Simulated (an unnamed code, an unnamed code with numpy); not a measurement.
## ThTeO: doping and the phonons

Wanted: phonon shifts of ThTeO against carrier density.

Calculated with the unnamed code; DFT PBEsol, scalar-relativistic, plane waves, PAW.

Report form: the programs' logs are mostly left out.

## 1. Starting point

Symmetry: P4/nmm, No. 129, tetragonal system. The conventional cell has a = 4.128 Å, b = 4.128 Å, c = 7.558 Å, α = 90.00°, β = 90.00°, γ = 90.00°. Th has 4 O at 2.43 Å and 6 Te at 3.27 to 4.05 Å and 4 Th at 3.90 Å nearest. Nearest to Te lie 6 Th at 3.27 to 4.05 Å and 4 Te at 3.56 Å. O has 4 Th at 2.43 Å nearest. Farther neighbours and most contacts between anions are not listed.

## 2. The cell as tabulated

The cell keeps its given size, so that the results do not carry the functional's error in volume. The ions relax in it.

Input file input.yaml:

```yaml
crystal:
  lattice:
    - [4.128, 0.0, 0.0]
    - [0.0, 4.128, 0.0]
    - [0.0, 0.0, 7.558]
  atoms:
    - { symbol: Th, position: [0.5, 0.0, 0.17081] }
    - { symbol: Th, position: [0.0, 0.5, 0.82919] }
    - { symbol: Te, position: [0.5, 0.0, 0.6348] }
    - { symbol: Te, position: [0.0, 0.5, 0.3652] }
    - { symbol: O, position: [0.0, 0.0, 0.0] }
    - { symbol: O, position: [0.5, 0.5, 0.0] }
kpoints:
  mp_grid: { grid: [10, 10, 6] }
hamiltonian:
  xc: pbesol
scf:
  occupations: { method: gaussian, width: 0.01 }
output:
  forces: true
  stress: true
  eigenvalues: true
  populations: true
  write_density: true
  write_potential: true
  elf: true
  volumetric_format: npy
relax:
  adjacent_minimum: "off"
  f_tol: 0.001
  max_steps: 60
```

Launch:

```bash
$ dft run input.yaml --threads 4 --pin off --max-ram 9216MiB --backend cpu --events-out ev --progress --plain --runs-dir out
```

Elapsed: 35 s, on 4 threads of Arm Neoverse V2, shared host; peak memory 0.79 GiB; 2.3 min of CPU time.

Relaxation path:

```tsv
step	energy less that of the first step (eV)	largest force component (eV/Å)
1	0.0000	0.4517
2	0.0539	1.0593
3	-0.0114	0.0159
4	-0.0114	0.0020
5	-0.0114	0.0004
```

Relaxation step 2 was tried and not accepted.

The run keeps the 16 symmetry operations that it works with, so distortions that break them were not tested.

The atoms that moved most (Å):

```tsv
atom	dx	dy	dz	length
Th1	0.000	0.000	-0.025	0.025
Th2	0.000	0.000	0.025	0.025
```

Final coordinates:

```xyz
6
Lattice="4.1280 0.0000 0.0000 0.0000 4.1280 0.0000 0.0000 0.0000 7.5580" Properties=species:S:1:pos:R:3 pbc="T T T"
Th    2.0640    0.0000    1.2656
Th    0.0000    2.0640    6.2924
Te    2.0640    0.0000    4.7988
Te    0.0000    2.0640    2.7592
O     0.0000    0.0000    0.0000
O     2.0640    2.0640    0.0000
```

This step gave:

- free energy: -41047.8792 eV
- pressure: -2.064 GPa
- energy per atom: -6841.3132 eV
- volume per atom: 21.47 Å³/atom
- VBM k: 0, 0, 0
- CBM k: 0, 0, 0
- gap on the ground-state mesh: 0.1254 eV
- direct gap on the ground-state mesh: 0.1254 eV

ELF in the ac plane at fractional y = 0.000, with atoms of Th and Te and O within 0.2 Å of it. It is the smooth field of the valence electrons, not physical close to the nuclei.

Ten even steps from '0' (0.01) to '9' (0.84), each cell a mean:
```
68961000003798
99841000002589
76411122111257
22112455542112
01246776775311
12577655567731
23786532457863
24775300136863
13775200036762
12675300146741
01466543466620
00257776776410
00126899874200
00012466642100
11000122110001
11001234310011
11013689852011
11127999995201
00149832598300
11159600188401
54249810388324
98537987895369
89843799963599
47961256422796
```
Columns run along a (4.1 Å), rows up along c (7.6 Å). Atoms in or near the plane, at fractional coordinates: Th at (0.50, 0.17), Te at (0.50, 0.63), O at (0.00, 0.00).

Valence density in the ac plane at fractional y = 0.000, with atoms of Th and Te and O within 0.2 Å of it. It is the smooth field of the valence electrons, not physical close to the nuclei.

Ten steps, logarithmic in the rise over the least value, from '0' (0 e/Å³) to '9' (16 e/Å³), each cell a mean:
```
76421000001357
55310000001245
32100000000122
11000011100001
00011122111000
00112233322100
00123466542110
00124689863210
00124799863210
00124689853200
00013466532100
00012233321000
00001122110000
00000111100000
00000011000000
00000122110000
00012234321000
00013455442100
00124444443200
00124433454210
22224543454222
44324455543234
76422344432356
87531122212367
```
Columns run along a (4.1 Å), rows up along c (7.6 Å). Atoms in or near the plane, at fractional coordinates: Th at (0.50, 0.17), Te at (0.50, 0.63), O at (0.00, 0.00).

Electrostatic potential energy in the ac plane at fractional y = 0.000, with atoms of Th and Te and O within 0.2 Å of it. With pseudopotentials it is smooth inside the atoms' cores, unlike the true potential.

Ten even steps from '0' (-66 eV) to '9' (26 eV), each cell a mean:
```
34788888888864
56888888888876
88888888888888
88888888888888
88888888888888
88888766678888
88887678767888
88876899976888
88876999986888
98886899976888
99887678767889
99888766778889
99988888888899
99888888888899
98888888888889
88888877788888
88887655677888
88876421246788
88874100025788
88863000015788
88874000015788
77875310136787
44787644567864
23688777778853
```
Columns run along a (4.1 Å; values clipped at the 3rd and 97th percentile), rows up along c (7.6 Å). Atoms in or near the plane, at fractional coordinates: Th at (0.50, 0.17), Te at (0.50, 0.63), O at (0.00, 0.00).

## 3. Self-consistent run, charge -0.24 e/cell

A single point: the atoms stay put, and the electrons are solved self-consistently.

Input file input.yaml:

```yaml
crystal:
  lattice:
    - [4.128, 0.0, 0.0]
    - [0.0, 4.128, 0.0]
    - [0.0, 0.0, 7.558]
  atoms:
    - { symbol: Th, position: [0.5, 0.0, 0.1674513186] }
    - { symbol: Th, position: [0.0, 0.5, 0.8325486814] }
    - { symbol: Te, position: [0.5, 0.0, 0.6349313001] }
    - { symbol: Te, position: [0.0, 0.5, 0.3650686999] }
    - { symbol: O, position: [0.0, 0.0, 0.0] }
    - { symbol: O, position: [0.5, 0.5, 0.0] }
total_charge: -0.24
kpoints:
  mp_grid: { grid: [8, 8, 4] }
hamiltonian:
  xc: pbesol
scf:
  occupations: { method: fermi_dirac, width: 0.026 }
  n_extra_bands: 12
output:
  forces: true
  stress: true
  eigenvalues: true
  populations: true
```

It took 5.3 s on 4 threads; peak memory 0.68 GiB; 19 s of CPU time.

Numbers from this step:

```
free energy             : -41044.4049 eV
energy at zero smearing : -41044.4039 eV
smearing term TS        : 0.001850 eV
energy per atom         : -6840.7340 eV
```

Force by atom:

```tsv
atom	x (eV/Å)	y (eV/Å)	z (eV/Å)	size
Th1	0.000	0.000	0.244	0.244
Th2	0.000	0.000	-0.244	0.244
Te3	0.000	0.000	0.088	0.088
Te4	0.000	0.000	-0.088	0.088
O5	0.000	0.000	0.000	0.000
O6	0.000	0.000	0.000	0.000
```

Forces of up to 0.24 eV/Å remain, so this geometry is not at rest at this level.

## 4. Phonons, charge -0.24 e/cell

The force constants come from the linear response of the density to a displacement.

input.yaml, as its differences from that of step 3:

```diff
@@ -21,5 +21,4 @@
 output:
-  forces: true
-  stress: true
   eigenvalues: true
-  populations: true
+phonons:
+  method: dfpt
```

Run time: 82 s. Hardware: 4 threads; peak memory 1.9 GiB.

This step gave:

```
point group : 4/mmm
```

## 5. Self-consistent run, charge -0.06 e/cell

input.yaml, as its differences from that of step 4:

```diff
@@ -12,3 +12,3 @@
     - { symbol: O, position: [0.5, 0.5, 0.0] }
-total_charge: -0.24
+total_charge: -0.06
 kpoints:
@@ -21,4 +21,5 @@
 output:
+  forces: true
+  stress: true
   eigenvalues: true
-phonons:
-  method: dfpt
+  populations: true
```

Wall time 4.7 s (4 threads); peak memory 0.68 GiB.

## 6. Phonons, charge -0.06 e/cell

input.yaml, as its differences from that of step 5:

```diff
@@ -21,5 +21,4 @@
 output:
-  forces: true
-  stress: true
   eigenvalues: true
-  populations: true
+phonons:
+  method: dfpt
```

Wall time 80 s (4 threads); peak memory 1.9 GiB; 5.1 min of CPU time.

## 7. Self-consistent run, charge 0 e/cell

input.yaml, as its differences from that of step 6:

```diff
@@ -12,3 +12,2 @@
     - { symbol: O, position: [0.5, 0.5, 0.0] }
-total_charge: -0.06
 kpoints:
@@ -21,4 +20,5 @@
 output:
+  forces: true
+  stress: true
   eigenvalues: true
-phonons:
-  method: dfpt
+  populations: true
```

Run time: 4.5 s. Hardware: 4 threads; peak memory 0.67 GiB.

## 8. Phonons, charge 0 e/cell

input.yaml, as its differences from that of step 7:

```diff
@@ -20,5 +20,4 @@
 output:
-  forces: true
-  stress: true
   eigenvalues: true
-  populations: true
+phonons:
+  method: dfpt
```

The job ended after 80 s (4 threads; peak memory 1.9 GiB; 5.1 min of CPU time).

## 9. Self-consistent run, charge 0.06 e/cell

input.yaml, as its differences from that of step 8:

```diff
@@ -12,2 +12,3 @@
     - { symbol: O, position: [0.5, 0.5, 0.0] }
+total_charge: 0.06
 kpoints:
@@ -20,4 +21,5 @@
 output:
+  forces: true
+  stress: true
   eigenvalues: true
-phonons:
-  method: dfpt
+  populations: true
```

Run time: 4.7 s. Hardware: 4 threads; peak memory 0.67 GiB.

## 10. Phonons, charge 0.06 e/cell

input.yaml, as its differences from that of step 9:

```diff
@@ -21,5 +21,4 @@
 output:
-  forces: true
-  stress: true
   eigenvalues: true
-  populations: true
+phonons:
+  method: dfpt
```

Wall time 80 s (4 threads); peak memory 1.9 GiB; 5.1 min of CPU time.

## 11. Ground state, charge 0.24 e/cell

input.yaml, as its differences from that of step 10:

```diff
@@ -12,3 +12,3 @@
     - { symbol: O, position: [0.5, 0.5, 0.0] }
-total_charge: 0.06
+total_charge: 0.24
 kpoints:
@@ -21,4 +21,5 @@
 output:
+  forces: true
+  stress: true
   eigenvalues: true
-phonons:
-  method: dfpt
+  populations: true
```

Wall time 4.8 s (4 threads); peak memory 0.68 GiB; 18 s of CPU time.

## 12. Phonons, charge 0.24 e/cell

input.yaml, as its differences from that of step 11:

```diff
@@ -21,5 +21,4 @@
 output:
-  forces: true
-  stress: true
   eigenvalues: true
-  populations: true
+phonons:
+  method: dfpt
```

Elapsed: 81 s, on 4 threads; peak memory 1.9 GiB.

## 13. The series

This step: DFT PBEsol, scalar-relativistic, plane waves, PAW (unnamed code with numpy post-processing).

At the cell of the ground state; adiabatic phonons, no LO-TO term. Series, by row:

```tsv
cell charge x on a uniform background (positive: holes) (e/cell)	carriers (cm^-3)	pressure change (GPa)	gap between the band sets (eV)	Fermi level - valence top (eV)	largest force component (eV/Å)	highest Γ mode (cm⁻¹)	lowest optical Γ mode (cm⁻¹)	lowest mode off Γ (cm⁻¹)
-0.24	1.86e21	-1.12	0.1587	0.9432	0.2443	372.5	82.3	-
-0.06	4.66e20	-0.319	0.133	0.545	0.0691	379.7	82.6	-
0	0	-0.002	0.1255	-	7.00e-4	391.5	82.5	-
0.06	4.66e20	0.147	0.1373	-0.2574	0.0706	389.9	82.7	-
0.24	1.86e21	0.679	0.1698	-0.4917	0.1759	385.8	78	-
```

Table of frequency by cell charge x on a uniform background (positive: holes):

```tsv
cell charge x on a uniform background (positive: holes) (e/cell)	highest Γ mode (cm⁻¹)	lowest optical Γ mode (cm⁻¹)
-0.240	372	82.3
-0.060	380	82.6
0.000	392	82.5
0.060	390	82.7
0.240	386	78
```

## 14. Results

```
cell charge x on a uniform background (positive: holes) (e/cell), first and last : -0.24 and 0.24
pressure change (GPa), first and last                                            : -1.12 and 0.679
gap between the band sets (eV), first and last                                   : 0.1587 and 0.1698
Fermi level - valence top (eV), first and last                                   : 0.9432 and -0.4917
largest force component (eV/Å), first and last                                   : 0.2443 and 0.1759
highest Γ mode (cm⁻¹), first and last                                            : 372.5 and 385.8
lowest optical Γ mode (cm⁻¹), first and last                                     : 82.3 and 78
```

With electrons at 1.9e21 cm⁻³ the highest zone-centre frequency falls by 4.9 %. With holes at 1.9e21 cm⁻³ the highest zone-centre frequency falls by 1.5 %. The highest zone-centre frequency goes from 392 to 386 cm⁻¹ at the last point. Frequencies are ranked by size, not followed by pattern, so where modes cross a single mode can soften far more than these figures show. In the members of the series only the zone centre was solved for the phonons. The ions stay at the places of the neutral crystal. The added charge is neutralised by a uniform background, so no dopant atoms are present, and the pressure of such a cell depends on that convention. Spin–orbit coupling is left out, which can shift and split bands of the heavier elements.

[Launcher and loader lines and one remark on files are left out of these logs.]

[Logs are printed without paths, hosts, clocks, repeated set-up lines and the standing remarks that a program may print on its own settings, such as how far it seeks lower states.]

[Hosts, paths, dates, database ids (printed as entryN), source tags and the programs' standing remarks are cut or masked in the printed files.]
